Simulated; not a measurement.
# The vacancy V_O in AlBO3 (R-3c) at charge +1

Wanted: the geometry of V_O at charge +1 in AlBO3 (R-3c), and the states that it brings. We take a cell of 80 host atoms with 1 O taken out.

Program: an electronic-structure code. Level of theory: plane-wave PAW DFT, PBEsol; relaxation of all atoms of a supercell at fixed charge in a uniform background. Results are calculated unless marked as measured.

**1. Set-up**

The cell holds 79 atoms: 16 Al, 16 B and 47 O. Cell: a = 10.516 Å, b = 10.516 Å, c = 10.516 Å, α = 50.4°, β = 50.4°, γ = 50.4°. It derives from AlBO3 (space group R-3c). Nearest the centre at fractional (0.625, 0.471, 0.279): B62 at 1.38 Å, Al42 at 1.93 Å, Al70 at 1.93 Å, O26 at 2.39 Å, O79 at 2.39 Å, O67 at 2.68 Å, O28 at 2.68 Å, O45 at 2.68 Å. The cell carries charge +1.

Coordinates:

```xyz
79
Lattice="4.4753 2.5838 9.1583 -4.4753 2.5838 9.1583 0.0000 -5.1676 9.1583" Properties=species:S:1:pos:R:3 pbc="T T T"
Al    0.0000    0.0000    0.0000
Al    0.0000    0.0000    6.8687
B     0.0000    0.0000    3.4343
B     0.0000    0.0000   10.3030
O    -1.5468    0.0953    8.0135
O     0.8559    1.2919    8.0135
O    -0.6909    1.3872    5.7239
O     1.5468   -0.0953    5.7239
O    -0.8559   -1.2919    5.7239
O     0.6909   -1.3872    8.0135
Al    0.0000   -2.5838    4.5791
Al    0.0000   -2.5838   11.4478
B     0.0000   -2.5838    8.0135
B     0.0000   -2.5838   14.8822
O    -1.5468   -2.4885   12.5926
O     0.8559   -1.2919   12.5926
O    -0.6909   -1.1966   10.3030
O     1.5468   -2.6791   10.3030
O    -0.8559   -3.8757   10.3030
O     0.6909   -3.9710   12.5926
Al   -2.2377    1.2919    4.5791
Al   -2.2377    1.2919   11.4478
B    -2.2377    1.2919    8.0135
B    -2.2377    1.2919   14.8822
O    -3.7845    1.3872   12.5926
O    -1.3817    2.5838   12.5926
O    -2.9285    2.6791   10.3030
O    -0.6909    1.1966   10.3030
O    -3.0936    0.0000   10.3030
O    -1.5468   -0.0953   12.5926
Al   -2.2377   -1.2919    9.1583
Al   -2.2377   -1.2919   16.0270
B    -2.2377   -1.2919   12.5926
B    -2.2377   -1.2919   19.4613
O    -3.7845   -1.1966   17.1717
O    -1.3817    0.0000   17.1717
O    -2.9285    0.0953   14.8822
O    -0.6909   -1.3872   14.8822
O    -3.0936   -2.5838   14.8822
O    -1.5468   -2.6791   17.1717
Al    2.2377    1.2919    4.5791
Al    2.2377    1.2919   11.4478
B     2.2377    1.2919    8.0135
B     2.2377    1.2919   14.8822
O     3.0936    2.5838   12.5926
O     1.5468    2.6791   10.3030
O     3.7845    1.1966   10.3030
O     1.3817    0.0000   10.3030
O     2.9285   -0.0953   12.5926
Al    2.2377   -1.2919    9.1583
Al    2.2377   -1.2919   16.0270
B     2.2377   -1.2919   12.5926
B     2.2377   -1.2919   19.4613
O     0.6909   -1.1966   17.1717
O     3.0936    0.0000   17.1717
O     1.5468    0.0953   14.8822
O     3.7845   -1.3872   14.8822
O     1.3817   -2.5838   14.8822
O     2.9285   -2.6791   17.1717
Al    0.0000    2.5838    9.1583
Al    0.0000    2.5838   16.0270
B     0.0000    2.5838   12.5926
B     0.0000    2.5838   19.4613
O    -1.5468    2.6791   17.1717
O     0.8559    3.8757   17.1717
O    -0.6909    3.9710   14.8822
O     1.5468    2.4885   14.8822
O    -0.8559    1.2919   14.8822
O     0.6909    1.1966   17.1717
Al    0.0000    0.0000   13.7374
Al    0.0000    0.0000   20.6061
B     0.0000    0.0000   17.1717
B     0.0000    0.0000   24.0404
O    -1.5468    0.0953   21.7509
O     0.8559    1.2919   21.7509
O    -0.6909    1.3872   19.4613
O     1.5468   -0.0953   19.4613
O    -0.8559   -1.2919   19.4613
O     0.6909   -1.3872   21.7509
```

Known beforehand: the electronic dielectric constant, (3.35, 3.35, 3.06), and the static one, (8.63, 8.63, 8.51), computed on the host (DFPT, PBEsol).

The cell's shortest repeat is 9.0 Å.

The run is spin-polarised, with the moment locked to 1 μB.

**2. Relaxation, PBEsol**

Each atom starts 0.05 Å or so off its site in a random direction: a symmetric start keeps its symmetry, and would miss off-centre moves and Jahn–Teller distortions. Forces are taken at one point at (¼, ¼, ¼). The cell holds 1 electron fewer than the neutral one, with a uniform background that keeps it neutral on the whole. The electron count is odd, so at least one spin is unpaired; this run locks the moment at 1 μB.

Input file qp1_M1.relax/input.yaml:

```yaml
crystal:
  lattice:
    - [2.23765212, 1.29190906, 4.57913253]
    - [-2.23765212, 1.29190906, 4.57913253]
    - [0.0, -2.58381811, 4.57913253]
  atoms:
    - { symbol: Al, position: [0.0, 0.0, 0.0] }
    - { symbol: Al, position: [0.5, 0.5, 0.5] }
    - { symbol: B, position: [0.25, 0.25, 0.25] }
    - { symbol: B, position: [0.75, 0.75, 0.75] }
    - { symbol: O, position: [0.25, 0.941263, 0.558737] }
    - { symbol: O, position: [0.941263, 0.558737, 0.25] }
    - { symbol: O, position: [0.441263, 0.75, 0.058737] }
    - { symbol: O, position: [0.75, 0.058737, 0.441263] }
    - { symbol: O, position: [0.058737, 0.441263, 0.75] }
    - { symbol: O, position: [0.558737, 0.25, 0.941263] }
  supercell: [2, 2, 2]
  defects: [{ vacancy: 44 }]
total_charge: 1
basis:
  ecutwfc: 420
  xc_grid: 2
hamiltonian:
  xc: pbesol
kpoints:
  mp_grid: { grid: [1, 1, 1], shift: [0.25, 0.25, 0.25] }
magnetization:
  spin_polarized: true
  initial_magnetization: 1
  spin_locking: { lock_magnetization: hard }
scf:
  occupations: { method: fixed }
  max_iter: 100
output:
  forces: true
  charged_corrections:
    epsilon: [3.35, 3.35, 3.06]
    static_epsilon: [8.63, 8.63, 8.51]
    defect_position: [0.625, 0.471048, 0.278952]
relax:
  f_tol: 0.02
  max_steps: 60
  random_displacement: { amplitude: 0.05, seed: 7082 }
checkpoint:
  write: "../qp1_M1.relax.run"
  compress: false
  write_wavefunctions: true
  write_every: 100000
```

Launch:

```console
dft run input.yaml --threads 32 --pin off --max-ram 84787MiB --backend cuda --events-out ev --progress --plain --runs-dir out --max-vram 78GiB
```

Numbers of over 12 decimals in the logs are rounded to 6 here.

Log:

```text
[... repeated set-up lines and file paths are left out, and long positions are rounded to six places ...]
Engine: dft, aarch64-unknown-linux-gnu
Pseudopotentials: kind: paw
Pseudopotential: Al, paw, valence charge 3, recommended cutoff 420 eV (normal), Al.paw
Pseudopotential: B, paw, valence charge 3, recommended cutoff 420 eV (normal), B.paw
Pseudopotential: O, paw, valence charge 6, recommended cutoff 420 eV (normal), O.paw
Functional definition: PBEsol
  exchange = pbesol_x
  correlation = pbesol_c
device memory: the entry about to start is reckoned to put 5.2 GiB on a device that reports 182.5 GiB free (of which the cap on the GPU budget leaves the run 78.0 GiB)
GPU FFT provider: cuFFT
GPU libraries: cuBLAS 13.8.1, cuFFT 12.4.0, cuSOLVER 12.3.2
GPU matrix products: emulated (plane waves: as basis.precision tells), large ones in fixed point in workspaces of 1.00 GiB
Crystal: 79 atoms, lattice volume = 635.403 Å³
Basis set: ecut = 420 eV, 12439 PW (Γ), exchange–correlation on 144×144×144 points (8 copies of the dense FFT grid, shifted against one another)
Bands: 268, of which v1, the nominal top of the filled ones, is band 189 counted from 1 (188 counted from 0)
Symmetry: 1 space group operations
k-points: 1
Non-local potential: Al, projectors of the file, l = 0: 2, l = 1: 2, l = 2: 1
Non-local potential: B, projectors of the file, l = 0: 2, l = 1: 2, l = 2: 1
Non-local potential: O, projectors of the file, l = 0: 2, l = 1: 2, l = 2: 1
PAW form: soft (Blöchl's): semilocal exchange-correlation on the pseudo side does not see the compensation charge
PAW frozen core: Al, regenerated for the run's functional, and the local potential with it (the file was generated under x = pbe(κ = 0.804, μ = 0.219515), c = pbe(β = 0.066725))
PAW frozen core: B, regenerated for the run's functional, and the local potential with it (the file was generated under x = pbe(κ = 0.804, μ = 0.219515), c = pbe(β = 0.066725))
PAW frozen core: O, regenerated for the run's functional, and the local potential with it (the file was generated under x = pbe(κ = 0.804, μ = 0.219515), c = pbe(β = 0.066725))
PAW one-centre angular grid: Al, 110 points (default); XC on 64 Gauss nodes
PAW one-centre angular grid: B, 110 points (default); XC on 64 Gauss nodes
PAW one-centre angular grid: O, 110 points (default); XC on 64 Gauss nodes
Initial density: superposition of atomic densities (chi_scale 0.1, normalization cell, long waves kept (reshape's long-wave potential 0.20 eV rms))
Starting moments: Σ|m| = 1 μB on 79 of 79 sites
Initial wavefunctions: pseudopotential atomic-orbital guess
GPU buffer pool allocated for 373248 grid points (all kernels)
GPU transforms: local potential and band sums: pruned to the plane-wave sphere, on 72×72×72
Functional: x = pbesol(κ = 0.804, μ = 0.123457), c = pbesol(β = 0.046)
SCF iter   1: F=—  HF=-37325.549835 eV  |Δ(HF+E_count)|=         —  Δρ=6.65e-2 (↑6.53e-2 ↓6.65e-2)  dr2=9.75e1  dr2_m=1.67e-1  M=1.000 μB ∫|m|=1.017 μB  Hψ=1548
preconditioner: auto → Resta (q_TF=auto, 2.501 Å⁻¹)  ε∞=3.4  [insulator: Δε(μ)=2.172 eV  Ē_g=18.537 eV  n_scr=180 (ndim 8)  ℏωp=28.6 eV  f_vac=0.000  ε∞_Penn≈3.4]
spin=Collinear: Resta preconditioning applied to the charge; magnetization (m = ρ↑ − ρ↓) channel mixes plain (no charge-response kernel on spin).
SCF iter   2: F=—  HF=-37303.340390 eV  |Δ(HF+E_count)|=    2.22e1  Δρ=3.47e-2 (↑3.40e-2 ↓3.47e-2)  dr2=2.61e1  dr2_m=8.08e-2  M=1.000 μB ∫|m|=1.014 μB  Hψ=934
SCF iter   3: F=—  HF=-37296.403850 eV  |Δ(HF+E_count)|=    6.94e0  Δρ=1.37e-2 (↑1.36e-2 ↓1.37e-2)  dr2=2.33e0  dr2_m=1.01e-2  M=1.000 μB ∫|m|=1.038 μB  Hψ=806
SCF iter   4: F=—  HF=-37296.023912 eV  |Δ(HF+E_count)|=   3.80e-1  Δρ=1.85e-3 (↑1.85e-3 ↓1.82e-3)  dr2=5.95e-2  dr2_m=1.15e-4  M=1.000 μB ∫|m|=1.037 μB  Hψ=910
SCF iter   5: F=—  HF=-37296.031113 eV  |Δ(HF+E_count)|=   7.20e-3  Δρ=9.82e-4 (↑8.73e-4 ↓9.82e-4)  dr2=1.61e-2  dr2_m=6.37e-5  M=1.000 μB ∫|m|=1.037 μB  Hψ=772
SCF iter   6: F=—  HF=-37296.029588 eV  |Δ(HF+E_count)|=   1.52e-3  Δρ=2.20e-4 (↑2.16e-4 ↓2.20e-4)  dr2=6.94e-4  dr2_m=4.79e-6  M=1.000 μB ∫|m|=1.037 μB  Hψ=766
SCF iter   7: F=—  HF=-37296.031142 eV  |Δ(HF+E_count)|=   1.55e-3  Δρ=7.43e-5 (↑7.00e-5 ↓7.43e-5)  dr2=9.26e-5  dr2_m=6.51e-7  M=1.000 μB ∫|m|=1.037 μB  Hψ=838
SCF iter   8: F=—  HF=-37296.031180 eV  |Δ(HF+E_count)|=   3.88e-5  Δρ=4.26e-5 (↑4.02e-5 ↓4.26e-5)  dr2=3.38e-5  dr2_m=1.24e-7  M=1.000 μB ∫|m|=1.037 μB  Hψ=764
SCF iter   9: F=-37296.031175 eV  HF=-37296.031176 eV  |Δ(HF+E_count)|=   4.82e-6  Δρ=7.78e-6 (↑7.48e-6 ↓7.78e-6)  dr2=1.03e-6  dr2_m=1.78e-8  M=1.000 μB ∫|m|=1.037 μB  Hψ=1677
SCF 1 converged in 9 iterations: F = -37296.031175 eV  dr2 = 1.03e-6
  greatest PAW one-centre occupation: 0.864 electrons in one spin orbital (limit 2), on the O atom at site 55 (counted from 0), in its partial waves of l = 0
relax step   1: F+E_penalty+E_count = -37296.03117534 eV  Δ(F+E_penalty+E_count) = +0.000e0 eV  max|allowed force component| = 4.716e0 eV/Å  Δτ_max = 0.0000 Å  (9 SCF iters, dr2 threshold 1.00e-5 eV, accepted)
[... the SCF cycles and remarks between the steps are left out from here to the last step ...]
relax step   2: F+E_penalty+E_count = -37298.70923274 eV  Δ(F+E_penalty+E_count) = -2.678e0 eV  max|allowed force component| = 2.336e0 eV/Å  Δτ_max = 0.1105 Å  (6 SCF iters, dr2 threshold 1.00e-4 eV, accepted)
relax step   3: F+E_penalty+E_count = -37299.43760484 eV  Δ(F+E_penalty+E_count) = -7.284e-1 eV  max|allowed force component| = 1.209e0 eV/Å  Δτ_max = 0.2000 Å  (6 SCF iters, dr2 threshold 1.00e-4 eV, accepted)
relax step   4: F+E_penalty+E_count = -37299.73071043 eV  Δ(F+E_penalty+E_count) = -2.931e-1 eV  max|allowed force component| = 1.599e-1 eV/Å  Δτ_max = 0.1196 Å  (5 SCF iters, dr2 threshold 1.00e-4 eV, accepted)
relax step   5: F+E_penalty+E_count = -37299.73908089 eV  Δ(F+E_penalty+E_count) = -8.370e-3 eV  max|allowed force component| = 8.618e-2 eV/Å  Δτ_max = 0.0140 Å  (6 SCF iters, dr2 threshold 1.60e-6 eV, accepted)
relax step   6: F+E_penalty+E_count = -37299.74055459 eV  Δ(F+E_penalty+E_count) = -1.474e-3 eV  max|allowed force component| = 4.733e-3 eV/Å  Δτ_max = 0.0055 Å  (5 SCF iters, dr2 threshold 4.64e-7 eV, accepted)
iter 1 solved again at ethr=5.11e-11 eV; its pass at ethr=3.10e-3 eV (dr2=1.93e-7 eV) is discarded
SCF iter   1: F=—  HF=-37299.740555 eV  |Δ(HF+E_count)|=         —  Δρ=3.52e-6 (↑3.46e-6 ↓3.52e-6)  dr2=1.95e-7  dr2_m=5.84e-10  M=1.000 μB ∫|m|=1.033 μB  Hψ=1220
SCF iter   2: F=-37299.740555 eV  HF=-37299.740555 eV  |Δ(HF+E_count)|=   2.69e-8  Δρ=2.06e-6 (↑2.05e-6 ↓2.06e-6)  dr2=7.11e-8  dr2_m=3.54e-10  M=1.000 μB ∫|m|=1.033 μB  Hψ=1501
SCF 7 converged in 2 iterations: F = -37299.740555 eV  dr2 = 7.11e-8
relax step   7: F+E_penalty+E_count = -37299.74055465 eV  Δ(F+E_penalty+E_count) = -6.122e-8 eV  max|allowed force component| = 4.741e-3 eV/Å  Δτ_max = 0.0000 Å  (2 SCF iters, accepted)
NSCF: frozen V_eff on 1 k-points
the band table was solved once a step of the walk had ended and its energy, with any forces and stress, was formed, with the checks that follow a solve (3251 applications of the Hamiltonian). They found nothing against the state; [...]
SCF converged after 2 iterations
Magnetization: 1.0000 μB (189.0000 up, 188.0000 down)
Absolute magnetization: 1.0349 μB (∫|ρ↑−ρ↓|, with the PAW one-centre terms)
Spin contamination: 0.0025 ħ² per cell (⟨S²⟩ above its minimum at these occupations)
Per-site moments (μB) at R_I (Å): [(3.0870716358385793e-6, 0.781143), (-2.000678363234958e-5, 0.788778), (0.000433255, 0.570055), [... 6 left out ...]
Free energy (F): -37299.740555 eV
Harris-Foulkes:  -37299.740555 eV  (|F-HF|=2.18e-8)
Internal energy: -37299.740555 eV  (E = F + TS)
E sigma→0 (E₀):  -37299.740555 eV
Fermi energy:    8.665023 (↑ 8.665023, ↓ 7.010223) eV
--- Per-component energies (eV) ---
  E_band       = -78.205451
  E_kinetic    = 9541.087116
  E_local      = -16651.900395  (includes V_loc(G=0)·N_el)
  E_nonlocal   = 2610.101385
  E_hartree    = 5871.500838
  E_xc         = -4584.818905
  E_vxc        = -5497.568126  (∫ρ·V_xc dr)
  E_paw        = -15680.418627  (= ΣΔE_a)
  E_vpaw       = -1823.041250  (= ΣTr[D̂ρ^β])
  E_aug_tail   = 0.119736  (compensation charges beyond the density's cutoff)
  E_ewald      = -18407.611834
  E_core_change = 2.200131  (= ΣΔE_core)
  E_smearing   = -0.000000  (= −TS)
  E_closure    = 0.000000  (closes the sum)
  E_deformation_potential = 17.021516  (in the stress; not in F)
  Σ components = -37299.740555   (vs F -37299.740555, Δ=0.00e0)
--- Forces (eV/Å), atoms counted from 1 ---
  atom   1  Al     0.00123879     0.00106661    -0.00025622
  atom   2  Al     0.00047343     0.00050326    -0.00123570
  [... 4 atoms left out ...]
  [... 73 more lines of this table ...]
  max |Σ_I F_I| component: 4.11e-5 eV/Å
--- Charged-cell corrections in eV (Makov–Payne, q = +1.000 e, ε = [8.630, 8.630, 8.510]) ---
  F (periodic)     = -37299.740555  (uncorrected; the corrections below are reported, never added to it)
  E_corr1          = +0.278857  (monopole, q²α_M/2ε̄L, of the cell on which ε is isotropic)
  F Makov-Payne    = -37299.461698  (F + E_corr1; no measured alignment; for a localised charge, not one spread in a band: unchecked)
  no potential alignment in this run, which stands beside a crystal: run the host's input off dft write-host-input, and read the two finished runs by dft place-levels (neither reads a slab, a wire or a sheet, whose cell leaves a vacuum)
--- Band table (eV) ---
  k-point 0 ↑: bands = ["-13.2137", "-12.8318", "-12.3290", "-12.2494", "-12.1818", "-12.1706", "-12.1514", "-12.1312", "-12.1045", [... rest cut ...]
  k-point 0 ↓: bands = ["-13.2051", "-12.8237", "-12.2939", "-12.2423", "-12.1730", "-12.1647", "-12.1458", "-12.1234", "-12.1005", [... rest cut ...]
--- Relaxed structure (7 steps of the walk, 7 accepted, 0 SCFs on fresh bases) ---
  F+E_penalty+E_count = -37299.74055465 eV   max|allowed force component| = 4.741e-3 eV/Å
  atoms:
    - { symbol: Al, position: [0.002454, -0.002524, -0.002470] }
    - { symbol: Al, position: [0.249066, 0.249518, 0.253014] }
    [... 4 atoms left out ...]
  [... 73 more lines of this table ...]
```

The job ended after 4.9 s (1 × NVIDIA GB200 with 32 threads of Arm Neoverse V2, shared host; peak memory 1.4 GiB).

Relaxation path:

```
step  energy less that of the first step (eV)  largest force component (eV/Å)
   1                                   0.0000                          4.7156
   2                                  -2.6781                          2.3363
   3                                  -3.4064                          1.2093
   4                                  -3.6995                          0.1599
   5                                  -3.7079                          0.0862
   6                                  -3.7094                          0.0047
   7                                  -3.7094                          0.0047
```

The atoms that moved most (Å, from the sites as typed, ahead of the random displacement, the mean shift of all atoms taken out):

```
atom      dx      dy      dz  length
Al70  -0.078  -0.109   0.125   0.184
Al42   0.133   0.013  -0.125   0.183
 B62  -0.048   0.083   0.000   0.096
 O67  -0.034  -0.026  -0.074   0.086
 O28   0.039   0.016   0.074   0.085
 O38  -0.032  -0.049   0.057   0.082
 O47   0.059   0.003  -0.057   0.082
 O49  -0.036   0.051  -0.020   0.066
```

The largest force component ends at 0.0047 eV/Å, within the tolerance of 0.02 eV/Å. The energy fell by 3.71 eV, counted from the randomly displaced start.

The atoms nearest to the centre after the run:

```
atom  distance (Å)
 B62         1.478
Al42         2.105
Al70         2.110
 O26         2.396
 O79         2.396
 O28         2.593
 O67         2.600
 O49         2.626
 O16         2.626
 O30         2.669
 O45         2.669
```

**3. Summary of results**

| Item | Value |
| --- | --- |
| charge | +1 |
| total moment | 1.00 μB, locked in the input |
| energy gained in the first finished relaxation of this state as set up | 3.71 eV, from the randomly displaced start |
| largest displacement from the ideal sites | 0.18 Å |
| atoms nearest to the centre | B 1.48, Al 2.11, Al 2.11, O 2.40, O 2.40, O 2.59, O 2.60, O 2.63, O 2.63 Å |

At charge +1 the cell relaxes by 3.71 eV from its start (a figure that depends in part on that start) in its first finished relaxation; after the last one (PBEsol) atoms stand up to 0.18 Å from the ideal sites. The energy fell by 3.709 eV from the randomly displaced start; against the sites as typed, Al70 ends farthest off, by 0.18 Å, once the mean shift is taken out. The character of the states at the filling edge was not obtained, because no run with that analysis finished for this charge. Limits: one k-point off the zone centre stands for the whole zone; the images are only 9.0 Å apart; PBEsol makes the gap too small and tends to spread out bound carriers.

[Logs are printed without paths, hosts, clocks, repeated set-up lines and the standing remarks that a program may print on its own settings, such as how far it seeks lower states.]

[Hosts, paths, dates, database ids (printed as entryN), source tags and the programs' standing remarks are cut or masked in the printed files.]

[A defect's name tells the site on which it was built; relaxed atoms can leave that site.]

[For some hosts the program warned that the k-mesh of the response run may be too coarse for force constants and the static dielectric constant; such warnings are not shown here.]
